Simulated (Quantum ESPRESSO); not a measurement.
## Monolayer SrPb2N2: surface electronic structure

How far below the vacuum do the levels of monolayer SrPb2N2 lie, and where along the normal do they sit?

Program: Quantum ESPRESSO 7.5. Level of theory: DFT, PBEsol, plane waves, ultrasoft GBRV pseudopotentials, scalar-relativistic, in the first sound run; inputs show where later runs differ. Results are calculated unless marked as measured.

**1. Starting point**

The structure is trigonal, space group P-3m1 (No. 164). Conventional cell: a = 3.582 Å, b = 3.582 Å, c = 9.485 Å, α = 90.00°, β = 90.00°, γ = 120.00°. Nearest to Pb lie 3 N at 2.43 Å. Nearest to Sr lie 6 N at 2.64 Å. N has 3 Pb at 2.43 Å and 3 Sr at 2.64 Å nearest. Farther neighbours and most contacts between anions are not listed.

**2. The crystal that the slab is cut from**

The crystal itself, as given and without relaxation, is the reference for what the surface changes.

The input, scf.in:

```
&control
  calculation = 'scf'
  prefix = 'pes'
  outdir = './tmp'
  pseudo_dir = './pp'
  tprnfor = .true.
  tstress = .true.
/
&system
  ibrav = 0
  nat = 5
  ntyp = 3
  ecutwfc = 40.0
  ecutrho = 200.0
  occupations = 'smearing'
  nbnd = 28
  smearing = 'fd'
  degauss = 0.00147
/
&electrons
  conv_thr = 3e-08
  mixing_beta = 0.5
  electron_maxstep = 120
/
ATOMIC_SPECIES
Pb 207.2000 pb_pbesol_v1.uspp.F.UPF
Sr 87.6200 sr_pbesol_v1.uspp.F.UPF
N 14.0070 n_pbesol_v1.2.uspp.F.UPF
CELL_PARAMETERS angstrom
 3.582427952 0.000000000 0.000000000
 -1.791213976 3.102473613 0.000000000
 0.000000000 0.000000000 9.484962502
ATOMIC_POSITIONS crystal
Pb 0.333333333 0.666666667 0.806135130
Pb 0.666666667 0.333333333 0.193864870
Sr 0.000000000 0.000000000 0.500000000
N 0.333333333 0.666666667 0.327671270
N 0.666666667 0.333333333 0.672328730
K_POINTS automatic
6 6 4 0 0 0
```

The run is started by

```
$ OMP_NUM_THREADS=1 mpirun -n 4 pw.x -nk 4 -in scf.in > scf.out
```

Log:

```text
Program PWSCF v.7.5 starts

     This program is part of the open-source Quantum ESPRESSO suite
     for quantum simulation of materials; please cite
         "P. Giannozzi et al., J. Phys.:Condens. Matter 21 395502 (2009);
         "P. Giannozzi et al., J. Phys.:Condens. Matter 29 465901 (2017);
         "P. Giannozzi et al., J. Chem. Phys. 152 154105 (2020);
          URL
     in publications or presentations arising from this work. More details at

     Parallel version (MPI & OpenMP), running on       4 processor cores
     Number of MPI processes:                 4
     Threads/MPI process:                     1

     MPI processes distributed on     1 nodes
     114991 MiB available memory on the printing compute node when the environment starts

     Current dimensions of program PWSCF are:
     Max number of different atomic species (ntypx) = 10
     Max number of k-points (npk) =  40000
     Max angular momentum in pseudopotentials (lmaxx) =  4
     Message from routine setup:
     using ibrav=0 with symmetry is DISCOURAGED, use correct ibrav instead

     K-points division:     npool     =       4
     Subspace diagonalization in iterative solution of the eigenvalue problem:
     a serial algorithm will be used

     G-vector sticks info
     --------------------
     sticks:   dense  smooth     PW     G-vecs:    dense   smooth      PW
     Sum         637     511    151                33957    24307    4077

     Using Slab Decomposition

     bravais-lattice index     =            0
     lattice parameter (alat)  =       6.7698  a.u.
     unit-cell volume          =     711.4064 (a.u.)^3
     number of atoms/cell      =            5
     number of atomic types    =            3
     number of electrons       =        48.00
     number of Kohn-Sham states=           28
     kinetic-energy cutoff     =      40.0000  Ry
     charge density cutoff     =     200.0000  Ry
     scf convergence threshold =      3.0E-08
     mixing beta               =       0.5000
     number of iterations used =            8  plain     mixing
     Exchange-correlation= SLA  PW   PSX  PSC
                           (   1   4  10   8   0   0   0)

     celldm(1)=   6.769808  celldm(2)=   0.000000  celldm(3)=   0.000000
     celldm(4)=   0.000000  celldm(5)=   0.000000  celldm(6)=   0.000000

     crystal axes: (cart. coord. in units of alat)
               a(1) = (   1.000000   0.000000   0.000000 )
               a(2) = (  -0.500000   0.866025   0.000000 )
               a(3) = (   0.000000   0.000000   2.647635 )

     reciprocal axes: (cart. coord. in units 2 pi/alat)
               b(1) = (  1.000000  0.577350 -0.000000 )
               b(2) = (  0.000000  1.154701  0.000000 )
               b(3) = (  0.000000 -0.000000  0.377696 )

     PseudoPot. # 1 for Pb read from file:
     ./pp/pb_pbesol_v1.uspp.F.UPF
     Pseudo is Ultrasoft + core correction, Zval = 14.0
     Generated by new atomic code, or converted to UPF format
     Using radial grid of  899 points,  6 beta functions with:
                l(1) =   0
                l(2) =   0
                l(3) =   1
                l(4) =   1
                l(5) =   2
                l(6) =   2
     Q(r) pseudized with  6 coefficients,  rinner =    1.000   1.000   1.000
                                                       1.000   1.000

     PseudoPot. # 2 for Sr read from file:
     ./pp/sr_pbesol_v1.uspp.F.UPF
     Pseudo is Ultrasoft + core correction, Zval = 10.0
     Generated by new atomic code, or converted to UPF format
     Using radial grid of  883 points,  6 beta functions with:
                l(1) =   0
                l(2) =   0
                l(3) =   1
                l(4) =   1
                l(5) =   2
                l(6) =   2
     Q(r) pseudized with  6 coefficients,  rinner =    1.400   1.400   1.400
                                                       1.400   1.400

     PseudoPot. # 3 for N  read from file:
     ./pp/n_pbesol_v1.2.uspp.F.UPF
     Pseudo is Ultrasoft + core correction, Zval =  5.0
     Generated by new atomic code, or converted to UPF format
     Using radial grid of  729 points,  4 beta functions with:
                l(1) =   0
                l(2) =   0
                l(3) =   1
                l(4) =   1
     Q(r) pseudized with  8 coefficients,  rinner =    0.900   0.900   0.900

     atomic species   valence    mass     pseudopotential
     Pb               14.00   207.20000     Pb( 1.00)
     Sr               10.00    87.62000     Sr( 1.00)
     N                 5.00    14.00700     N ( 1.00)

     12 Sym. Ops., with inversion, found

   Cartesian axes

     site n.     atom                  positions (alat units)
         1        Pb     tau(   1) = (  -0.0000000   0.5773503   2.1343518  )
         2        Pb     tau(   2) = (   0.5000000   0.2886751   0.5132835  )
         3        Sr     tau(   3) = (   0.0000000   0.0000000   1.3238176  )
         4        N      tau(   4) = (  -0.0000000   0.5773503   0.8675540  )
         5        N      tau(   5) = (   0.5000000   0.2886751   1.7800812  )

     number of k points=    24  Fermi-Dirac smearing, width (Ry)=  0.0015
                       cart. coord. in units 2pi/alat
        k(    1) = (   0.0000000   0.0000000   0.0000000), wk =   0.0138889
        k(    2) = (   0.0000000   0.0000000   0.0944239), wk =   0.0277778
        k(    3) = (   0.0000000   0.0000000  -0.1888478), wk =   0.0138889
        k(    4) = (   0.0000000   0.1924501   0.0000000), wk =   0.0833333
        k(    5) = (   0.0000000   0.1924501   0.0944239), wk =   0.0833333
        k(    6) = (   0.0000000   0.1924501  -0.1888478), wk =   0.0833333
        k(    7) = (   0.0000000   0.3849002   0.0000000), wk =   0.0833333
        k(    8) = (   0.0000000   0.3849002   0.0944239), wk =   0.0833333
        k(    9) = (   0.0000000   0.3849002  -0.1888478), wk =   0.0833333
        k(   10) = (   0.0000000  -0.5773503   0.0000000), wk =   0.0416667
        k(   11) = (   0.0000000  -0.5773503   0.0944239), wk =   0.0833333
        k(   12) = (   0.0000000  -0.5773503  -0.1888478), wk =   0.0416667
        k(   13) = (   0.1666667   0.2886751   0.0000000), wk =   0.0833333
        k(   14) = (   0.1666667   0.2886751   0.0944239), wk =   0.1666667
        k(   15) = (   0.1666667   0.2886751  -0.1888478), wk =   0.0833333
        k(   16) = (   0.1666667   0.4811252   0.0000000), wk =   0.1666667
        k(   17) = (   0.1666667   0.4811252   0.0944239), wk =   0.1666667
        k(   18) = (   0.1666667   0.4811252  -0.1888478), wk =   0.1666667
[...]
negative rho (up, down):  9.920E-02 0.000E+00

     total cpu time spent up to now is       12.9 secs

     total energy              =    -438.08928506 Ry
     estimated scf accuracy    <       0.00001137 Ry

     iteration # 11     ecut=    40.00 Ry     beta= 0.50
     Davidson diagonalization with overlap
     ethr =  2.37E-08,  avg # of iterations =  2.0

     negative rho (up, down):  9.921E-02 0.000E+00

     total cpu time spent up to now is       13.8 secs

     total energy              =    -438.08928665 Ry
     estimated scf accuracy    <       0.00000013 Ry

     iteration # 12     ecut=    40.00 Ry     beta= 0.50
     Davidson diagonalization with overlap
     ethr =  2.76E-10,  avg # of iterations = 12.2

     negative rho (up, down):  9.922E-02 0.000E+00

     total cpu time spent up to now is       16.5 secs

     total energy              =    -438.08928716 Ry
     estimated scf accuracy    <       0.00000018 Ry

     iteration # 13     ecut=    40.00 Ry     beta= 0.50
     Davidson diagonalization with overlap
     ethr =  2.76E-10,  avg # of iterations =  2.0

     negative rho (up, down):  9.922E-02 0.000E+00

     total cpu time spent up to now is       17.3 secs

     End of self-consistent calculation

          k = 0.0000 0.0000 0.0000 (  3025 PWs)   bands (ev):

   -24.1585  -6.9916  -6.7662  -6.7601  -6.7601  -6.7594  -6.7556  -6.7556
    -6.6025  -6.6025  -6.5951  -6.5951  -5.8902  -5.8902  -4.4219  -3.4088
     1.6846   2.6637   7.4782   8.1967   8.1967   8.7250   8.7250   9.6221
     9.9386  12.4492  13.6930  14.8753

          k = 0.0000 0.0000 0.0944 (  3030 PWs)   bands (ev):

   -24.1585  -6.9932  -6.7660  -6.7595  -6.7595  -6.7593  -6.7563  -6.7563
    -6.6039  -6.6039  -6.5936  -6.5936  -5.8903  -5.8903  -4.4032  -3.4338
     1.7716   2.5628   7.6625   8.1980   8.1980   8.7231   8.7231   9.0446
    10.4552  12.2545  13.7570  14.8892

          k = 0.0000 0.0000-0.1888 (  3024 PWs)   bands (ev):

   -24.1585  -6.9948  -6.7658  -6.7593  -6.7581  -6.7581  -6.7578  -6.7578
    -6.6050  -6.6050  -6.5924  -6.5924  -5.8903  -5.8903  -4.3837  -3.4597
     1.8868   2.4342   7.9661   8.1993   8.1993   8.5749   8.7212   8.7212
    10.7811  12.0357  13.8081  14.9031

          k = 0.0000 0.1925 0.0000 (  3018 PWs)   bands (ev):

   -24.1328  -6.9932  -6.8377  -6.7881  -6.7226  -6.7063  -6.7062  -6.7023
    -6.6437  -6.6168  -6.6002  -6.5156  -6.2338  -5.9396  -3.9243  -3.2826
     1.9018   2.5830   7.1880   7.8129   7.9609   8.0618   8.4620   9.2488
    11.2964  12.7440  13.6898  14.2037

          k = 0.0000 0.1925 0.0944 (  3025 PWs)   bands (ev):

   -24.1328  -6.9919  -6.8377  -6.7861  -6.7153  -6.7131  -6.7046  -6.7041
    -6.6543  -6.6124  -6.6046  -6.5094  -6.2340  -5.9395  -3.9054  -3.3049
     1.9481   2.5375   7.1852   7.5955   8.0669   8.3643   8.4550   9.0122
    11.4797  12.6244  13.7278  13.9632

          k = 0.0000 0.1925-0.1888 (  3032 PWs)   bands (ev):

   -24.1328  -6.9929  -6.8352  -6.7859  -6.7221  -6.7064  -6.7062  -6.7026
[...]
11.2612  12.9246  13.6143  13.8438

          k = 0.0000 0.3849 0.0000 (  3040 PWs)   bands (ev):

[...]
11.3439  11.8692  12.5614  13.2184

          k = 0.0000 0.3849 0.0944 (  3030 PWs)   bands (ev):

[...]
11.0549  12.1195  12.8254  12.9923

          k = 0.0000 0.3849-0.1888 (  3050 PWs)   bands (ev):

[...]
11.0052  12.0225  12.7411  13.5426

          k = 0.0000-0.5774 0.0000 (  3034 PWs)   bands (ev):

[...]
10.5708  11.5700  12.3647  13.3901

          k = 0.0000-0.5774 0.0944 (  3056 PWs)   bands (ev):

[...]
10.7083  11.4206  12.4147  13.5781

          k = 0.0000-0.5774-0.1888 (  3052 PWs)   bands (ev):

[...]
10.8670  11.2656  12.4046  13.8907

          k = 0.1667 0.2887 0.0000 (  3035 PWs)   bands (ev):

[...]
11.8222  12.7612  13.1312  13.1639

          k = 0.1667 0.2887 0.0944 (  3032 PWs)   bands (ev):

[...]
11.9615  12.6702  13.1172  13.2455

          k = 0.1667 0.2887-0.1888 (  3052 PWs)   bands (ev):

[...]
12.1220  12.5780  13.1129  13.4107

          k = 0.1667 0.4811 0.0000 (  3041 PWs)   bands (ev):

[...]
11.2883  11.9428  13.0014  13.3732

          k = 0.1667 0.4811 0.0944 (  3041 PWs)   bands (ev):

[...]
11.3430  11.8648  12.9567  13.4012

          k = 0.1667 0.4811-0.1888 (  3038 PWs)   bands (ev):

[...]
11.1435  12.0084  12.9006  13.5948

          k = 0.3333 0.5774 0.0000 (  3033 PWs)   bands (ev):

[...]
11.1938  12.5152  12.7572  12.7572

          k = 0.3333 0.5774 0.0944 (  3054 PWs)   bands (ev):

[...]
11.3103  12.4029  12.6497  12.6497

          k = 0.3333 0.5774-0.1888 (  3030 PWs)   bands (ev):

[...]
11.4541  12.2638  12.5570  12.5570

          k = 0.0000 0.1925-0.0944 (  3025 PWs)   bands (ev):

[...]
-6.6463  -6.6176  -6.5991  -6.5155  -6.2335  -5.9397  -3.9070  -3.3026
     1.9039   2.5940   7.2127   7.4548   8.0599   8.3439   8.4643   9.2831
    11.0933  13.0500  13.6041  13.8064

          k = 0.0000 0.3849-0.0944 (  3030 PWs)   bands (ev):

   -24.0807  -7.1461  -6.9886  -6.8282  -6.7406  -6.7281  -6.6509  -6.6306
    -6.6118  -6.5841  -6.5799  -6.5229  -6.2893  -6.0348  -3.0995  -2.8281
     2.0307   2.4038   6.4465   6.7207   7.6644   8.0284   8.0900   8.9601
    11.2844  11.8036  12.5841  13.6085

          k =-0.1667 0.4811-0.0944 (  3041 PWs)   bands (ev):

   -24.0545  -7.2070  -7.0253  -6.8032  -6.7644  -6.7244  -6.6834  -6.6383
    -6.6173  -6.5856  -6.5574  -6.5099  -6.2230  -6.1697  -2.7266  -2.4026
     2.0918   2.1669   6.2784   6.6376   7.0265   7.4965   8.2031   8.4974
    11.1112  12.0632  12.9301  13.6658

     the Fermi energy is     9.7804 ev

!    total energy              =    -438.08928716 Ry
     estimated scf accuracy    <       0.00000001 Ry
     smearing contrib. (-TS)   =      -0.00000013 Ry
     internal energy E=F+TS    =    -438.08928703 Ry

     The total energy is F=E-TS. E is the sum of the following terms:
     one-electron contribution =    -100.62936093 Ry
     hartree contribution      =      82.06324132 Ry
     xc contribution           =    -154.87423907 Ry
     ewald contribution        =    -264.64892835 Ry

     convergence has been achieved in  13 iterations

     negative rho (up, down):  9.922E-02 0.000E+00

     Forces acting on atoms (cartesian axes, Ry/au):

     atom    1 type  1   force =    -0.00000000   -0.00000000   -0.00374348
     atom    2 type  1   force =     0.00000000    0.00000000    0.00374348
     atom    3 type  2   force =     0.00000000    0.00000000    0.00000000
     atom    4 type  3   force =    -0.00000000   -0.00000000    0.00262579
     atom    5 type  3   force =     0.00000000   -0.00000000   -0.00262579

     Total force =     0.006467     Total SCF correction =     0.000250

     Computing stress (Cartesian axis) and pressure

     negative rho (up, down):  9.922E-02 0.000E+00
          total   stress  (Ry/bohr**3)                   (kbar)     P=      -21.30
  -0.00013993  -0.00000000   0.00000000          -20.59       -0.00        0.00
   0.00000000  -0.00013993   0.00000000            0.00      -20.59        0.00
   0.00000000   0.00000000  -0.00015450            0.00        0.00      -22.73

     XML data file, charge density, pseudopotentials, collected wavefunctions

     Called by init_run:

     Called by electrons:

     Called by c_bands:

     Called by *egterg:

     Called by h_psi:
                                        0.00s GPU  (     446 calls)

     General routines

     Parallel routines

=------------------------------------------------------------------------------=
   JOB DONE.
=------------------------------------------------------------------------------=
```

Run time: 19 s. Hardware: 4 MPI ranks of Arm Neoverse V1, shared host.

A gap read on the k-mesh alone can miss the band edges.

Numbers from this step:

```
free energy       : -5960.5084 eV
Fermi energy      : 9.780 eV
pressure          : -2.13 GPa
gap on the k-mesh : 0.3165 eV
```

At this level the gap is 0.32 eV on the k-mesh of the self-consistent run, which can miss the band edges.

(Part 1 of 10 ends here.)

[Logs are printed without paths, hosts, clocks, repeated set-up lines and the standing remarks that a program may print on its own settings, such as how far it seeks lower states.]

[Hosts, paths, dates, database ids (printed as entryN), source tags and the programs' standing remarks are cut or masked in the printed files.]

[Maps of the electrostatic potential energy from the unnamed code leave out the sawtooth potential of an applied field or a dipole correction, so their vacuum need not be flat; work functions include it.]
